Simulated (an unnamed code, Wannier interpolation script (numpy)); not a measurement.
# AgPt: Hall response under strain

Aim: follow the Hall conductivities of AgPt as the cell is strained.

Method: PBE, plane waves, spinors with spin–orbit coupling; Wannier interpolation on the unnamed code's states.

## Step 1: The starting structure

Symmetry: R-3m, No. 166, trigonal system. Conventional cell: a = 2.795 Å, b = 2.795 Å, c = 14.239 Å, α = 90.00°, β = 90.00°, γ = 120.00°. Nearest to Ag lie 6 Ag at 2.80 Å and 6 Pt at 2.87 Å. Nearest to Pt lie 6 Pt at 2.80 Å and 6 Ag at 2.87 Å. Farther neighbours are not listed.

As a file:

```cif
data_structure
_symmetry_space_group_name_H-M 'R-3m:H'
_symmetry_Int_Tables_number 166
_cell_length_a 2.7953
_cell_length_b 2.7953
_cell_length_c 14.2395
_cell_angle_alpha 90.000
_cell_angle_beta 90.000
_cell_angle_gamma 120.000
_cell_volume 96.36
loop_
_atom_site_label
_atom_site_type_symbol
_atom_site_symmetry_multiplicity
_atom_site_Wyckoff_symbol
_atom_site_fract_x
_atom_site_fract_y
_atom_site_fract_z
_atom_site_occupancy
Ag1 Ag 3 a 0.00000 0.00000 0.00000 1
Pt1 Pt 3 b 0.33333 0.66667 0.16667 1
```

The cell is taken from the Materials Project. The cell comes from a database of computed structures and need not be a phase that has been made.

## Step 2: Self-consistent run, the unnamed code

A spin Hall current needs spin–orbit coupling here, so the states are spinors from the start. The run fixes the density and the energy scale for the windows of the Wannier step. A path through the zone is solved too, as a test for the model.

Input file input.yaml:

```yaml
crystal:
  lattice:
    - [1.3976728764, 0.8069468114, 4.7464981863]
    - [-1.3976728764, 0.8069468114, 4.7464981863]
    - [0.0, -1.6138936228, 4.7464981863]
  atoms:
    - { symbol: Ag, position: [0.0, 0.0, 0.0] }
    - { symbol: Pt, position: [0.5, 0.5, 0.5] }
kpoints:
  mp_grid: { grid: [9, 9, 9] }
  band_path:
    path:
      - [0.0, 0.0, 0.0]
      - [0.5, 0.5, 0.5]
      - [0.8140646552, 0.1859353448, 0.5]
      - [0.5, -0.1859353448, 0.1859353448]
      - [0.5, 0.0, 0.0]
      - [0.0, 0.0, 0.0]
    npoints: 15
scf:
  occupations: { method: fermi_dirac, width: 0.05 }
  n_extra_bands: 17
  max_iter: 120
hamiltonian:
  xc: pbe
magnetization:
  noncollinear: true
  spin_orbit: true
output:
  write_bands: true
  eigenvalues: true
checkpoint:
  write: ck
```

Started as:

```bash
dft run input.yaml --threads 2 --pin off --max-ram 5120MiB --backend cpu --events-out ev --progress --plain --runs-dir out
```

Numbers of over 12 decimals in the logs are rounded to 6 here.

What it wrote:

```text
[...]
k-point 0: bands = [... 33 lower, 17.7683, 19.0672, 19.0672, 19.4057, 19.4057, 19.7311, 19.7311, 24.4479, ... 13 higher]
  k-point 1: bands = [... 33 lower, 17.8109, 18.0224, 18.0224, 19.3222, 19.3222, 21.2157, 21.2157, 24.5441, ... 13 higher]
  k-point 2: bands = [... 33 lower, 17.3722, 18.3524, 18.3524, 19.1124, 19.1124, 22.7744, 22.7744, 25.3381, ... 13 higher]
  k-point 84: bands = [... 33 lower, 17.2100, 17.5739, 17.5739, 18.9200, 18.9200, 19.4691, 19.4691, 31.2055, ... 13 higher]
[key lines of the parts left out:]
SCF converged after 9 iterations
Magnetization: |M| = 0.0000 μB,  M = (+0.0000, +0.0000, +0.0000) μB
Free energy (F): -20150.640234 eV
Fermi energy:    19.988269 eV
```

Elapsed: 24 s, on 2 threads of Arm Neoverse V1, shared host; peak memory 0.6 GiB.

Read from the output:

| Quantity | Value |
| --- | --- |
| Fermi energy | 19.99 eV |

The run, held to time reversal, converged; its Fermi energy lies at 19.99 eV on this program's zero.

## Step 3: Overlaps and projections

The dense sums are done on a tight-binding model made from this coarse mesh. The frozen window covers the Fermi energy, where the model has to be best; the outer window reaches high to give the trial orbitals states to project on.

Trial orbitals: Ag 5s, Ag 5p, Ag 4d, Pt 6s, Pt 6p and Pt 5d (36 spinor functions). The windows are counted from the Fermi energy of the run before: outer to 39.1 eV above it, frozen to 3.0 eV.

input.yaml, the sections that differ from step 2:

```yaml
kpoints:
  mp_grid: { grid: [9, 9, 9] }
checkpoint:
  read: ck
output:
  wannier:
    kmesh: [6, 6, 6]
    projections:
      - { species: Ag, l: s, shell: 5 }
      - { species: Ag, l: p, shell: 5 }
      - { species: Ag, l: d, shell: 4 }
      - { species: Pt, l: s, shell: 6 }
      - { species: Pt, l: p, shell: 6 }
      - { species: Pt, l: d, shell: 5 }
    seedname: w
    disentanglement: { window: [11.01, 59.07], frozen_window: [11.01, 22.99] }
# crystal, scf, hamiltonian, magnetization: as in step 2
```

What it wrote:

```text
[...]
Ag: the file doesn't list 5p, so it is added from the neutral free atom; the dataset's partial waves leave at most 1.1e-2 of an orbital's norm unspanned inside its sphere
Pt: the file doesn't list 6p, so it is added from the neutral free atom; the dataset's partial waves leave at most 1.5e-2 of an orbital's norm unspanned inside its sphere
[...]
k-point 0: bands = [... 33 lower, 17.7683, 19.0672, 19.0672, 19.4057, 19.4057, 19.7310, 19.7310, 24.4479, ... 13 higher]
  k-point 1: bands = [... 33 lower, 17.8109, 18.0224, 18.0224, 19.3221, 19.3221, 21.2157, 21.2157, 24.5441, ... 13 higher]
  k-point 2: bands = [... 33 lower, 17.3722, 18.3524, 18.3524, 19.1123, 19.1123, 22.7744, 22.7744, 25.3381, ... 13 higher]
  k-point 84: bands = [... 33 lower, 17.2100, 17.5739, 17.5739, 18.9200, 18.9200, 19.4690, 19.4690, 31.2055, ... 13 higher]
[key lines of the parts left out:]
SCF converged after 3 iterations
Magnetization: |M| = 0.0000 μB,  M = (+0.0000, +0.0000, +0.0000) μB
Free energy (F): -20150.640234 eV
Fermi energy:    19.988257 eV
```

Run time: 83 s. Hardware: 2 threads; peak memory 1.5 GiB.

The run wrote the overlaps, projections and energies for the next step.

## Step 4: Sums over the zone

The spin Berry curvature peaks sharply where spin–orbit coupling splits states near the Fermi energy, so the sum is repeated on finer meshes, and a temperature smooths the occupation step.

A script picks the subspace from the projections, lowers the spread by a short descent, and takes spin and orbital operators from the orthonormalised projections. Pairs of states closer than 0.02 eV are damped in the spin and orbital sums (the key broadening serves the optics alone). Meshes are rounded to multiples of the Wannier mesh, and the results are averaged over the point group, which imposes its zeros and equalities. The tops of the windows are set anew from the energies on the Wannier mesh. 

Input file berry.in:

```
seed = w
model = projections
fermi_energy = 19.98827
temperature = 100
threads = 2
electrons = 21
meshes = 12 12 12  30 30 30  42 42 42
reduce_mesh = true
outer_window = 11.01 57.95
frozen_window = 11.01 22.99
subspace_iterations = 15
spread_steps = 150
start = atomic
broadening = 0.2
bands_file = bands.tsv
path = 0 0 0  0.5 0.5 0.5  0.81406466 0.18593534 0.5  0.5 -0.18593534 0.18593534  0.5 -0 0  0 0 0
check_window = 1.5
```

Started as:

```bash
python berry.py berry.in
```

What it wrote:

```text
Wannier interpolation of Berry-phase quantities

 bands 86, functions 36, k-points 216 (6 6 6), neighbours 8
 states in the outer window: 62 to 68; frozen: 20 to 24
 subspace: Omega_I = 28.7436 A^2 after 15 iterations; least singular value of the projections 7.80e-02; spread descent 65 steps; share on the trial orbitals 0.9925
 total spread 46.5021 A^2
   n      centre (A)                     spread (A^2)
   1    0.0000    0.0000    0.0000     1.6191
   2    0.0000    0.0000    0.0000     1.6191
   3    0.0000    0.0000    0.0000     2.1009
   4    0.0000    0.0000    0.0000     2.1009
   5    0.0000    0.0000    0.0000     2.0525
   6    0.0000    0.0000    0.0000     2.0525
[...]
sums are averaged over 24 operations of the point group (12 with time reversal)
 Fermi level of the model for 21 electrons at 100 K: 19.9502 eV (-38 meV from the typed one)

 bands on the path within 1.5 eV of the Fermi level: miss against the run's own, r.m.s. 2.8 meV, largest 14 meV (522 levels)
 model ready after 42 s

 anomalous Hall conductivity at the Fermi level (S/cm)
   mesh            T = 0: yz          zx          xy    |  T: yz          zx          xy       seconds   points summed
   12   12   12          0.0         0.0         0.0  |         0.0         0.0         0.0       2.9      1728
   30   30   30          0.0         0.0         0.0  |         0.0         0.0         0.0       7.0      4104
   42   42   42          0.0         0.0         0.0  |         0.0         0.0         0.0      15.0      9504
 mesh 12 12 12: spin Hall z:xy x:yz y:zx     881.7     704.1     621.4; orbital    1596.1   -1702.2    -852.9; Nernst   0.000   0.000   0.000
 mesh 30 30 30: spin Hall z:xy x:yz y:zx    1017.0     661.7     575.1; orbital    1812.4   -1780.0    -822.5; Nernst   0.000   0.000   0.000
 mesh 42 42 42: spin Hall z:xy x:yz y:zx    1051.1     676.0     588.7; orbital    1725.5   -1756.3    -849.7; Nernst   0.000   0.000   0.000
 largest part removed by the averaging on the shifted mesh 12 12 12 (noise of model and mesh): ahc 0, shc 44, ohc 94

 at the Fermi level, T = 100 K: states below 21.012, density of states 1.305 /eV a cell
[...]
plasma energies xx yy zz (eV):    8.815    8.815    4.693
[...]
spin Hall conductivity ((hbar/e) S/cm); rows current, columns field
   x         2.1        0.0        0.0
             0.0       -2.1      676.0
             0.0     -588.7        0.0
   y         0.0       -2.1     -676.0
            -2.1        0.0        0.0
           588.7        0.0        0.0
   z         0.0     1051.1        0.0
         -1051.1        0.0        0.0
             0.0        0.0        0.0
 orbital (atom-centred) Hall conductivity ((hbar/e) S/cm); rows current, columns field
   x        64.0        0.0        0.0
             0.0      -64.0    -1756.3
             0.0      849.7        0.0
   y         0.0      -64.0     1756.3
           -64.0        0.0        0.0
          -849.7        0.0        0.0
   z         0.0     1725.5        0.0
         -1725.5        0.0        0.0
             0.0        0.0        0.0
[...]
done after 67 s
```

Run time: 67 s. Hardware: 2 threads; peak memory 0.98 GiB.

Counting electrons on the dense mesh moves the Fermi energy by -38 meV from the typed one; the mesh and smearing of the self-consistent run and the miss of the model all enter. All sums of the script use the moved value.

The model follows the run's bands within 1.5 eV of the Fermi energy to 2.8 meV r.m.s. and 14 meV at worst, inside the 50 and 400 meV that were set as limits.

On the meshes from coarse to fine the spin Hall component z:xy at 100 K reads 882, 1017 and 1051 (hbar/e) S/cm. The last step changes it by about 3 %.

T = 100 K, mesh [42, 42, 42]. The spin Hall conductivity by shift of the Fermi energy, zero at the neutral filling; values in (hbar/e) S/cm:

```csv
shift of the Fermi energy (eV),z:xy,x:yz,y:zx
-1.50,-130,178,78.9
-1.40,-343,287,236
-1.35,-332,425,397
-1.25,-44.6,643,623
-1.20,-25.5,664,656
-1.10,195,739,738
-1.00,407,749,746
-0.95,510,781,766
-0.85,726,872,830
-0.75,866,846,816
-0.70,958,831,804
-0.60,1132,775,750
-0.55,1150,717,698
-0.45,1151,685,644
-0.35,1169,671,604
-0.30,1164,645,571
-0.20,1160,626,544
-0.10,1086,634,555
-0.05,1053,655,571
0.00,1051,676,589
0.05,1156,703,612
0.10,1214,705,614
0.20,1196,728,636
0.30,1250,768,676
0.35,1315,802,706
0.45,1370,824,726
0.55,1129,746,667
0.60,1072,696,630
0.70,932,627,576
0.75,854,604,558
0.85,666,548,511
0.95,533,485,454
1.00,506,473,443
1.10,460,448,419
1.20,408,414,385
1.25,369,385,358
1.35,332,342,314
1.40,323,331,303
1.50,309,307,279
```

## Step 5: Self-consistent run, the unnamed code

The cell is changed (volume strain +0.060, counted from the unstrained cell), and the chain is run anew.

The cell differs from the one that the last finished run ended in (a 5.013 → 5.112 Å, b 5.013 → 5.112 Å, c 5.013 → 5.112 Å).

input.yaml, the sections that differ from step 3:

```yaml
crystal:
  lattice:
    - [1.42508519, 0.82277332, 4.83959041]
    - [-1.42508519, 0.82277332, 4.83959041]
    - [0.0, -1.64554663, 4.83959041]
  atoms:
    - { symbol: Ag, position: [0.0, 0.0, 0.0] }
    - { symbol: Pt, position: [0.5, 0.5, 0.5] }
kpoints:
  mp_grid: { grid: [9, 9, 9] }
  band_path:
    path:
      - [0.0, 0.0, 0.0]
      - [0.5, 0.5, 0.5]
      - [0.8140646553, 0.1859353447, 0.5]
      - [0.5000000002, -0.1859353451, 0.1859353448]
      - [0.5000000004, 1.0e-10, 5.0e-10]
      - [0.0, 0.0, 0.0]
    npoints: 15
output:
  write_bands: true
  eigenvalues: true
checkpoint:
  write: ck
# scf, hamiltonian, magnetization: as in step 3
```

Started as:

```bash
dft run input.yaml --threads 2 --pin off --max-ram 5120MiB --backend cpu --events-out ev --progress --plain --runs-dir out
```

What it wrote:

```text
[...]
Crystal: 2 atoms, lattice volume = 34.047 Å³
Basis set: ecut = 420 eV, 671 PW (Γ), FFT grids on a1−a3, a2−a3, a3
Bands: 54, of which v1, the nominal top of the filled ones, is band 37 counted from 1 (36 counted from 0)
Symmetry: 12 space group operations + 12 with time reversal
[...]
k-points: 85 of 729
[...]
k-point 0: bands = [... 33 lower, 16.4513, 17.5856, 17.5856, 18.1153, 18.1153, 18.2480, 18.2480, 22.5956, ... 13 higher]
  k-point 1: bands = [... 33 lower, 16.4948, 16.7020, 16.7020, 17.8631, 17.8631, 19.7148, 19.7148, 22.7072, ... 13 higher]
  k-point 2: bands = [... 33 lower, 16.0926, 16.9741, 16.9741, 17.6814, 17.6814, 21.1480, 21.1480, 23.5392, ... 13 higher]
  k-point 84: bands = [... 33 lower, 15.8477, 16.3047, 16.3047, 17.4893, 17.4893, 18.0219, 18.0219, 29.3033, ... 13 higher]
[key lines of the parts left out:]
SCF converged after 9 iterations
Magnetization: |M| = 0.0000 μB,  M = (+0.0000, +0.0000, +0.0000) μB
Free energy (F): -20150.622561 eV
Fermi energy:    18.492403 eV
```

Wall time 24 s (2 threads); peak memory 0.6 GiB.

Read from the output:

* Fermi energy: 18.49 eV

The run, held to time reversal, converged; its Fermi energy lies at 18.49 eV on this program's zero.

## Step 6: Overlaps and projections

The Wannier step is made anew for this run.

Trial orbitals: Ag 5s, Ag 5p, Ag 4d, Pt 6s, Pt 6p and Pt 5d (36 spinor functions). The windows are counted from the Fermi energy of the run before: outer to 37.6 eV above it, frozen to 3.0 eV.

input.yaml, the sections that differ from step 5:

```yaml
kpoints:
  mp_grid: { grid: [9, 9, 9] }
checkpoint:
  read: ck
output:
  wannier:
    kmesh: [6, 6, 6]
    projections:
      - { species: Ag, l: s, shell: 5 }
      - { species: Ag, l: p, shell: 5 }
      - { species: Ag, l: d, shell: 4 }
      - { species: Pt, l: s, shell: 6 }
      - { species: Pt, l: p, shell: 6 }
      - { species: Pt, l: d, shell: 5 }
    seedname: w
    disentanglement: { window: [10.03, 56.09], frozen_window: [10.03, 21.49] }
# crystal, scf, hamiltonian, magnetization: as in step 5
```

What it wrote:

```text
[...]
Crystal: 2 atoms, lattice volume = 34.047 Å³
Basis set: ecut = 420 eV, 671 PW (Γ), FFT grids on a1−a3, a2−a3, a3
Bands: 54, of which v1, the nominal top of the filled ones, is band 37 counted from 1 (36 counted from 0)
Symmetry: 12 space group operations + 12 with time reversal
[...]
k-points: 85 of 729
[...]
k-point 0: bands = [... 33 lower, 16.4513, 17.5855, 17.5855, 18.1153, 18.1153, 18.2480, 18.2480, 22.5956, ... 13 higher]
  k-point 1: bands = [... 33 lower, 16.4948, 16.7020, 16.7020, 17.8631, 17.8631, 19.7148, 19.7148, 22.7072, ... 13 higher]
  k-point 2: bands = [... 33 lower, 16.0926, 16.9741, 16.9741, 17.6814, 17.6814, 21.1480, 21.1480, 23.5392, ... 13 higher]
  k-point 84: bands = [... 33 lower, 15.8477, 16.3047, 16.3047, 17.4892, 17.4892, 18.0218, 18.0218, 29.3033, ... 13 higher]
[key lines of the parts left out:]
SCF converged after 3 iterations
Magnetization: |M| = 0.0000 μB,  M = (+0.0000, +0.0000, +0.0000) μB
Free energy (F): -20150.622561 eV
Fermi energy:    18.492388 eV
```

Wall time 85 s (2 threads); peak memory 1.5 GiB; 2.7 min of CPU time.

The run wrote the overlaps, projections and energies for the next step.

## Step 7: Sums over the zone

The script again builds its own model from the overlaps and sums it.

Input file berry.in:

```
seed = w
model = projections
fermi_energy = 18.49240
temperature = 100
threads = 2
electrons = 21
meshes = 12 12 12  30 30 30  42 42 42
reduce_mesh = true
outer_window = 10.03 54.93
frozen_window = 10.03 21.49
subspace_iterations = 15
spread_steps = 150
start = atomic
l_leaves_out = 2 5  # p shells of the metals
broadening = 0.1
bands_file = bands.tsv
path = 0 0 0  0.5 0.5 0.5  0.81406466 0.18593534 0.5  0.5 -0.18593535 0.18593534  0.5 1e-10 5e-10  0 0 0
check_window = 1.5
```

Started as:

```bash
python berry.py berry.in
```

What it wrote:

```text
Wannier interpolation of Berry-phase quantities

 bands 86, functions 36, k-points 216 (6 6 6), neighbours 8
 states in the outer window: 62 to 68; frozen: 20 to 24
 subspace: Omega_I = 29.2802 A^2 after 15 iterations; least singular value of the projections 8.46e-02; spread descent 64 steps; share on the trial orbitals 0.9928
 total spread 47.3797 A^2
   n      centre (A)                     spread (A^2)
   1    0.0000    0.0000    0.0000     1.6527
   2    0.0000    0.0000    0.0000     1.6527
   3    0.0000    0.0000    0.0000     2.1540
   4    0.0000    0.0000    0.0000     2.1540
   5    0.0000    0.0000    0.0000     2.1079
   6    0.0000    0.0000    0.0000     2.1079
[...]
sums are averaged over 24 operations of the point group (12 with time reversal)
 Fermi level of the model for 21 electrons at 100 K: 18.4571 eV (-35 meV from the typed one)

 bands on the path within 1.5 eV of the Fermi level: miss against the run's own, r.m.s. 2.9 meV, largest 14 meV (572 levels)
 model ready after 42 s

 anomalous Hall conductivity at the Fermi level (S/cm)
   mesh            T = 0: yz          zx          xy    |  T: yz          zx          xy       seconds   points summed
   12   12   12          0.0         0.0         0.0  |         0.0         0.0         0.0       2.8      1728
   30   30   30          0.0         0.0         0.0  |         0.0         0.0         0.0       6.8      4104
   42   42   42          0.0         0.0         0.0  |         0.0         0.0         0.0      14.4      9504
 mesh 12 12 12: spin Hall z:xy x:yz y:zx     951.0     666.6     587.0; orbital    1260.0    -205.8     391.5; Nernst   0.000   0.000   0.000
 mesh 30 30 30: spin Hall z:xy x:yz y:zx    1119.4     630.9     545.3; orbital    1355.9    -264.9     398.1; Nernst   0.000   0.000   0.000
 mesh 42 42 42: spin Hall z:xy x:yz y:zx    1167.3     650.9     563.4; orbital    1317.7    -245.6     391.8; Nernst   0.000   0.000   0.000
 largest part removed by the averaging on the shifted mesh 12 12 12 (noise of model and mesh): ahc 0, shc 40, ohc 33

 at the Fermi level, T = 100 K: states below 21.020, density of states 1.295 /eV a cell
[...]
plasma energies xx yy zz (eV):    8.186    8.186    4.129
[...]
spin Hall conductivity ((hbar/e) S/cm); rows current, columns field
   x         0.3        0.0        0.0
             0.0       -0.3      650.9
             0.0     -563.4        0.0
   y         0.0       -0.3     -650.9
            -0.3        0.0        0.0
           563.4        0.0        0.0
   z         0.0     1167.3        0.0
         -1167.3        0.0        0.0
             0.0        0.0        0.0
 orbital (atom-centred) Hall conductivity ((hbar/e) S/cm); rows current, columns field
   x         3.5        0.0        0.0
             0.0       -3.5     -245.6
             0.0     -391.8        0.0
   y         0.0       -3.5      245.6
            -3.5        0.0        0.0
           391.8        0.0        0.0
   z         0.0     1317.7        0.0
         -1317.7        0.0        0.0
             0.0        0.0        0.0
[...]
done after 66 s
```

It took 67 s on 2 threads; peak memory 0.98 GiB.

Counting electrons on the dense mesh moves the Fermi energy by -35 meV from the typed one; the mesh and smearing of the self-consistent run and the miss of the model all enter. All sums of the script use the moved value.

The model follows the run's bands within 1.5 eV of the Fermi energy to 2.9 meV r.m.s. and 14 meV at worst, inside the 50 and 400 meV that were set as limits.

On the meshes from coarse to fine the spin Hall component z:xy at 100 K reads 951, 1119 and 1167 (hbar/e) S/cm. The last step changes it by about 4 %.

[end of part 1 of 2]

[Logs and program files are shortened in this print: banners, set-up blocks, solver, clock and traceback lines can be left out without a mark of their own.]

[Logs are printed without paths, hosts, clocks, repeated set-up lines and the standing remarks that a program may print on its own settings, such as how far it seeks lower states.]

[Hosts, paths, dates, database ids (printed as entryN), source tags and the programs' standing remarks are cut or masked in the printed files.]

[Where a cell is said to come from a database of computed structures, the database is the Materials Project.]

[Lattice constants of own cells that a recipe calls measured were typed without a cited source.]
